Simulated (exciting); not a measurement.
# Li3BrO: the Br K edge from the Bethe–Salpeter equation

How far do the exchange and direct terms reshape the Br K edge of Li3BrO?

Method: X-ray absorption, core-level Bethe-Salpeter equation, exchange and statically screened direct term, Tamm-Dancoff, all-electron LAPW+lo LDA, in exciting sodium.

**1. Starting point**

It takes space group Pm-3m (No. 221, cubic). Conventional cell: a = 4.056 Å, b = 4.056 Å, c = 4.056 Å, α = 90.00°, β = 90.00°, γ = 90.00°. Br has 12 Li at 2.87 Å nearest. Nearest to O lie 6 Li at 2.03 Å. Li has 2 O at 2.03 Å and 4 Br at 2.87 Å and 8 Li at 2.87 Å nearest. Farther neighbours and most contacts between anions are not listed.

Structure file:

```
Br O Li
1.0
     4.05600    0.00000    0.00000
     0.00000    4.05600    0.00000
     0.00000    0.00000    4.05600
Br O Li
1 1 3
Direct
  0.50000 0.50000 0.50000
  0.00000 0.00000 0.00000
  0.00000 0.00000 0.50000
  0.00000 0.50000 0.00000
  0.50000 0.00000 0.00000
```

Differences between curves are given as r.m.s. difference over r.m.s. height.

**2. Ground state**

The species files are the program's own, with muffin-tin radii set in the input.

Input file input.xml:

```
<input>
  <title>Li3BrO</title>
  <structure speciespath="." autormt="false" epslat="1.0e-5">
    <crystal>
      <basevect>7.6647291601 0.0000000000 0.0000000000</basevect>
      <basevect>0.0000000000 7.6647291601 0.0000000000</basevect>
      <basevect>0.0000000000 0.0000000000 7.6647291601</basevect>
    </crystal>
    <species speciesfile="Br.xml" rmt="2.300">
      <atom coord="0.5000000000 0.5000000000 0.5000000000"/>
    </species>
    <species speciesfile="O.xml" rmt="1.813">
      <atom coord="0.0000000000 0.0000000000 0.0000000000"/>
    </species>
    <species speciesfile="Li.xml" rmt="1.904">
      <atom coord="0.0000000000 0.0000000000 0.5000000000"/>
      <atom coord="0.0000000000 0.5000000000 0.0000000000"/>
      <atom coord="0.5000000000 0.0000000000 0.0000000000"/>
    </species>
  </structure>
  <groundstate do="fromscratch" xctype="LDA_PW" ngridk="4 4 4" rgkmax="7" gmaxvr="14" nempty="8" swidth="0.001" maxscl="100" epsengy="1e-5"/>
</input>
```

Run with:

```sh
$ OMP_NUM_THREADS=1 mpirun -n 4 exciting
```

Numbers of over 12 decimals in the logs are rounded to 6 here.

Output:

```text
EXCITING SODIUM started
********************************************************************************
* Ground-state run starting from atomic densities                              *
********************************************************************************
+ Starting initialization                                                      +
[... lattice and species ...]
 Spin treatment                             :    spin-unpolarised
 Number of Bravais lattice symmetries       :      48
[...]
+ Self-consistent loop stopped                                                 +
 STATE.OUT is written
********************************************************************************
* Groundstate module stopped                                                   *
********************************************************************************
 Total time spent (seconds)                 :        38.88
- CAUTION! Warnings have been written in file WARNING.OUT !                    -
| EXCITING SODIUM stopped                                                      =
[key lines of the parts left out:]
Total energy                               :     -2700.67152569
Fermi energy                               :         0.11978713
```

The job ended after 40 s (4 MPI ranks of Intel Xeon at 2.70GHz, shared host).

The warnings file holds hints only, no warning.

The mesh shows a gap of 3.96 eV. Core levels (Dirac, from the valence top):

```tsv
atom	level	energy (eV)
Br	2s1/2	-1723.0
Br	2p1/2	-1552.5
Br	2p3/2	-1505.0
Br	3s1/2	-230.4
Br	3p1/2	-171.1
Br	3p3/2	-164.3
O	1s1/2	-499.1
```

**3. A richer basis for the empty states**

Each species file gets more local orbitals, built from u and its energy derivative at 0.15 Ha and u at 0.9 Ha.

input.xml is that of step 2.

Input file SPECIES.xml, added lines:

```
<lo l="L">  <!-- L = 0, 1, 2 -->
  <wf matchingOrder="0" trialEnergy="0.1500" searchE="false"/>
  <wf matchingOrder="1" trialEnergy="0.1500" searchE="false"/>
  <wf matchingOrder="0" trialEnergy="0.9000" searchE="false"/>
</lo>
```

Run with:

```sh
$ OMP_NUM_THREADS=1 mpirun -n 4 exciting
```

Output:

```text
EXCITING SODIUM started
********************************************************************************
* Ground-state run starting from atomic densities                              *
********************************************************************************
+ Starting initialization                                                      +
[... lattice and species ...]
 Spin treatment                             :    spin-unpolarised
 Number of Bravais lattice symmetries       :      48
[...]
+ Self-consistent loop stopped                                                 +
 STATE.OUT is written
********************************************************************************
* Groundstate module stopped                                                   *
********************************************************************************
 Total time spent (seconds)                 :        33.85
- CAUTION! Warnings have been written in file WARNING.OUT !                    -
| EXCITING SODIUM stopped                                                      =
[key lines of the parts left out:]
Total energy                               :     -2700.67226676
Fermi energy                               :         0.12000560
```

Wall time 36 s (4 MPI ranks).

Against the first ground state the total energy moves by -4 meV an atom and the gap by -0.01 eV.

**4. Screening, kernels and BSE for Br atom 1**

The absorber has 12 Li at 2.87 Å (cuboctahedral, site symmetry m-3m).

Changes to input.xml since step 3:

```diff
@@ -20,3 +20,20 @@
   </structure>
-  <groundstate do="fromscratch" xctype="LDA_PW" ngridk="4 4 4" rgkmax="7" gmaxvr="14" nempty="8" swidth="0.001" maxscl="100" epsengy="1e-5"/>
+  <groundstate do="skip" xctype="LDA_PW" ngridk="4 4 4" rgkmax="7" gmaxvr="14" nempty="8" swidth="0.001" maxscl="100" epsengy="1e-5"/>
+  <xs xstype="BSE" ngridk="4 4 4" ngridq="4 4 4" vkloff="0.097 0.273 0.493" rgkmax="7" nempty="29" gqmax="3" lmaxapwwf="5" lmaxemat="2" broad="0.04630" tevout="true">
+    <energywindow intv="487.908 489.525" points="439"/>
+    <screening screentype="full" nempty="50"/>
+    <BSE xas="true" xasspecies="1" xasatom="1" xasedge="K" bsetype="singlet" nstlxas="1 25"/>
+    <qpointset>
+      <qpoint>0 0 0</qpoint>
+    </qpointset>
+    <plan>
+      <doonly task="xsgeneigvec"/>
+      <doonly task="writepmatxs"/>
+      <doonly task="scrgeneigvec"/>
+      <doonly task="scrwritepmat"/>
+      <doonly task="screen"/>
+      <doonly task="scrcoulint"/>
+      <doonly task="exccoulint"/>
+    </plan>
+  </xs>
 </input>
```

Input file input.xml for the last start (plan only):

```
  <plan>
    <doonly task="bse"/>
  </plan>
```

Run with:

```sh
$ OMP_NUM_THREADS=1 mpirun -n 4 exciting
$ OMP_NUM_THREADS=4 exciting
```

Output:

```text
| EXCITING SODIUM started for task xsgeneigvec ( 301)                          =
One-shot GS runs for BSE calculations
One-shot GS runs for k+qmt/2 grids
Info(xsgeneigvec): Generating eigenvectors for Q-point      1
Info(xsgeneigvec): Generation of eigenvectors finished
| EXCITING SODIUM started for task writepmatxs ( 320)                          =
Info(writepmatxs): Momentum matrix elements finished
| EXCITING SODIUM started for task scrgeneigvec ( 401)                         =
One-shot GS runs for BSE calculations
One-shot GS runs for k+qmt/2 grids
[...]
Info(setup_bse_block): Setting up RR part of hamiltonian
Info(setup_bse_block): Singlet spin state
Info(bse): Diagonalizing RR Hamiltonian (TDA)
Info(bse): Invoking Lapack routine ZHEEVR
      3200 eigen solutions found in the interval:
         i1=       1 i2=    3200
Info(bse): Writing excition energies and oscillator strengths to text file.
Info(makespectrum_dist): Making spectrum using formula for coupling with time reversed AR basis.
Info(makespectrum_dist): Using formalism for vanishing momentum transfer.
Info(writederived): Writing quantities derived from the macroscopic dielectric function.
Info(bselauncher): Spectrum finished for iqmt=  1
Info(bselauncher): All done for BSE type singlet
```

It took 20 min on 4 MPI ranks.

Wall time by task: xsgeneigvec 8.3 s, writepmatxs 10 s, scrgeneigvec 7 s, scrwritepmat 6.2 s, screen 2.3 min, scrcoulint 5.3 min, exccoulint 11 min, bse 44 s.

The Br K spectrum of Br atom 1 (energy from the Kohn–Sham onset, core level to the lowest empty state found on the meshes used, 13288.66 eV; the ground-state mesh sets it, and the shifted mesh has its lowest transition 0.38 eV above it; Im ε scaled to the maximum of the singlet run; cut below the end of the band set):

```tsv
E (eV)	Im ε
-8.5	0.03
-8.0	0.03
-7.5	0.03
-7.0	0.03
-6.5	0.04
-6.0	0.04
-5.5	0.05
-5.0	0.06
-4.5	0.07
-4.0	0.08
-3.5	0.10
-3.0	0.12
-2.5	0.15
-2.0	0.19
-1.5	0.26
-1.0	0.36
-0.5	0.50
0.0	0.68
0.5	0.85
1.0	0.96
1.5	1.00
2.0	0.96
2.5	0.87
3.0	0.76
3.5	0.65
4.0	0.54
4.5	0.45
5.0	0.37
5.5	0.32
6.0	0.27
6.5	0.23
7.0	0.21
7.5	0.19
8.0	0.18
8.5	0.18
9.0	0.18
9.5	0.19
10.0	0.20
10.5	0.21
11.0	0.22
11.5	0.22
12.0	0.22
12.5	0.21
13.0	0.20
13.5	0.19
14.0	0.19
14.5	0.18
15.0	0.17
15.5	0.17
16.0	0.18
16.5	0.19
17.0	0.19
17.5	0.19
18.0	0.19
```

Maxima (height): 1.5 eV (1.00) and 11.3 eV (0.22).

The Hamiltonian has 3200 rows. The lowest groups of eigenvalues and the brightest ones, on the scale above (the program counts from the shifted mesh's onset, 0.38 eV higher). Core spinors bring spin-forbidden partners, so dark means forbidden by spin or by symmetry, and the shifted mesh splits states that symmetry would keep together:

```tsv
energy (eV)	states within 10 meV	relative strength
-1.434	2	7.7e-4
-0.494	2	0.016
-0.350	2	0.021
-0.221	2	0.016
-0.197	2	0.17
-0.094	2	0.0022
0.137	2	0.43
0.465	4	0.53
0.913	4	0.85
1.396	4	1.00
1.533	6	0.31
1.571	6	0.27
```

**5. Independent particles**

Changes to input.xml since step 4:

```diff
@@ -24,3 +24,3 @@
     <screening screentype="full" nempty="50"/>
-    <BSE xas="true" xasspecies="1" xasatom="1" xasedge="K" bsetype="singlet" nstlxas="1 25"/>
+    <BSE xas="true" xasspecies="1" xasatom="1" xasedge="K" bsetype="IP" nstlxas="1 25"/>
     <qpointset>
@@ -29,9 +29,3 @@
     <plan>
-      <doonly task="xsgeneigvec"/>
-      <doonly task="writepmatxs"/>
-      <doonly task="scrgeneigvec"/>
-      <doonly task="scrwritepmat"/>
-      <doonly task="screen"/>
-      <doonly task="scrcoulint"/>
-      <doonly task="exccoulint"/>
+      <doonly task="bse"/>
     </plan>
```

Run with:

```sh
$ OMP_NUM_THREADS=4 exciting
```

Output:

```text
| EXCITING SODIUM started for task bse ( 445)                                  =
Info(bselauncher): Init time:    0.740929
Info(bselauncher): Setting up and diagonalizing BSE Hamiltonian.
Info(bselauncher): Using momentum transfer vectors from list :   1 to  1
Info(bselauncher): Distributing qmt-points over   1 processes.
Info(bselauncher): BSE type: IP
Info(bselauncher): Momentum transfer list index: iqmt=  1
Info(bselauncher): Momentum transfer: vqmtl=   0.000   0.000   0.000
Info(bse): Inspecting occupations...
Info(setranges_modxs): Number of non-reduced k-points:       64
[...]
highest unoccupied state:  41
  Opening gap with a scissor of:      0.000/H      0.000/eV
Info(select_transitions): Number of participating transitions:    3200
Info(bse): Selecting transitions...
Info(bse):bsegap (eV): 13289.043682
Info(bse): IP requested, nothing much to do
Info(bse): Writing excition energies and oscillator strengths to text file.
Info(makespectrum_dist): Making spectrum using formula for coupling with time reversed AR basis.
Info(makespectrum_dist): Using formalism for vanishing momentum transfer.
Info(writederived): Writing quantities derived from the macroscopic dielectric function.
Info(bselauncher): Spectrum finished for iqmt=  1
Info(bselauncher): All done for BSE type IP
```

Run time: 3 s. Hardware: 4 threads.

Maxima (height): 5.0 eV (0.84) and 12.6 eV (0.28). Against the singlet run the r.m.s. difference is 71 %. Moving the earlier curve by +3.3 eV leaves 18 %. The highest maximum lies at 5.0 eV (0.84), against 1.5 eV (1.00).

**6. Exchange alone**

Changes to input.xml since step 5:

```diff
@@ -24,3 +24,3 @@
     <screening screentype="full" nempty="50"/>
-    <BSE xas="true" xasspecies="1" xasatom="1" xasedge="K" bsetype="IP" nstlxas="1 25"/>
+    <BSE xas="true" xasspecies="1" xasatom="1" xasedge="K" bsetype="RPA" nstlxas="1 25"/>
     <qpointset>
```

Run with:

```sh
$ OMP_NUM_THREADS=4 exciting
```

Output:

```text
| EXCITING SODIUM started for task bse ( 445)                                  =
Info(bselauncher): Init time:    0.673523
Info(bselauncher): Setting up and diagonalizing BSE Hamiltonian.
Info(bselauncher): Using momentum transfer vectors from list :   1 to  1
Info(bselauncher): Distributing qmt-points over   1 processes.
Info(bselauncher): BSE type: RPA
Info(bselauncher): Momentum transfer list index: iqmt=  1
Info(bselauncher): Momentum transfer: vqmtl=   0.000   0.000   0.000
Info(bse): Inspecting occupations...
Info(setranges_modxs): Number of non-reduced k-points:       64
[...]
Info(setup_bse_block): Setting up RR part of hamiltonian
Info(setup_bse_block): Using RPA approximation
Info(bse): Diagonalizing RR Hamiltonian (TDA)
Info(bse): Invoking Lapack routine ZHEEVR
      3200 eigen solutions found in the interval:
         i1=       1 i2=    3200
Info(bse): Writing excition energies and oscillator strengths to text file.
Info(makespectrum_dist): Making spectrum using formula for coupling with time reversed AR basis.
Info(makespectrum_dist): Using formalism for vanishing momentum transfer.
Info(writederived): Writing quantities derived from the macroscopic dielectric function.
Info(bselauncher): Spectrum finished for iqmt=  1
Info(bselauncher): All done for BSE type RPA
```

Elapsed: 45 s, on 4 threads.

Maxima (height): 5.0 eV (0.84) and 12.6 eV (0.28). The spectrum is that of the independent-particle run within 1 %.

**7. Broadening**

Changed against the first singlet run: half width (eV) from 1.26 to 3.78.

Changes to input.xml since step 6:

```diff
@@ -21,6 +21,6 @@
   <groundstate do="skip" xctype="LDA_PW" ngridk="4 4 4" rgkmax="7" gmaxvr="14" nempty="8" swidth="0.001" maxscl="100" epsengy="1e-5"/>
-  <xs xstype="BSE" ngridk="4 4 4" ngridq="4 4 4" vkloff="0.097 0.273 0.493" rgkmax="7" nempty="29" gqmax="3" lmaxapwwf="5" lmaxemat="2" broad="0.04630" tevout="true">
+  <xs xstype="BSE" ngridk="4 4 4" ngridq="4 4 4" vkloff="0.097 0.273 0.493" rgkmax="7" nempty="29" gqmax="3" lmaxapwwf="5" lmaxemat="2" broad="0.13891" tevout="true">
     <energywindow intv="487.908 489.525" points="439"/>
     <screening screentype="full" nempty="50"/>
-    <BSE xas="true" xasspecies="1" xasatom="1" xasedge="K" bsetype="RPA" nstlxas="1 25"/>
+    <BSE xas="true" xasspecies="1" xasatom="1" xasedge="K" bsetype="singlet" nstlxas="1 25"/>
     <qpointset>
```

Run with:

```sh
$ OMP_NUM_THREADS=4 exciting
```

Output:

```text
| EXCITING SODIUM started for task bse ( 445)                                  =
Info(bselauncher): Init time:    0.741611
Info(bselauncher): Setting up and diagonalizing BSE Hamiltonian.
Info(bselauncher): Using momentum transfer vectors from list :   1 to  1
Info(bselauncher): Distributing qmt-points over   1 processes.
Info(bselauncher): BSE type: singlet
Info(bselauncher): Momentum transfer list index: iqmt=  1
Info(bselauncher): Momentum transfer: vqmtl=   0.000   0.000   0.000
Info(bse): Inspecting occupations...
[...]
Info(setup_bse_block): Setting up RR part of hamiltonian
Info(setup_bse_block): Singlet spin state
Info(bse): Diagonalizing RR Hamiltonian (TDA)
Info(bse): Invoking Lapack routine ZHEEVR
      3200 eigen solutions found in the interval:
         i1=       1 i2=    3200
Info(bse): Writing excition energies and oscillator strengths to text file.
Info(makespectrum_dist): Making spectrum using formula for coupling with time reversed AR basis.
Info(makespectrum_dist): Using formalism for vanishing momentum transfer.
Info(writederived): Writing quantities derived from the macroscopic dielectric function.
Info(bselauncher): Spectrum finished for iqmt=  1
Info(bselauncher): All done for BSE type singlet
```

The job ended after 44 s (4 threads).

[end of part 1 of 2]

[Banner, clock and machine lines of the logs are left out without a mark of their own.]

[Logs are printed without paths, hosts, clocks, repeated set-up lines and the standing remarks that a program may print on its own settings, such as how far it seeks lower states.]

[Hosts, paths, dates, database ids (printed as entryN), source tags and the programs' standing remarks are cut or masked in the printed files.]
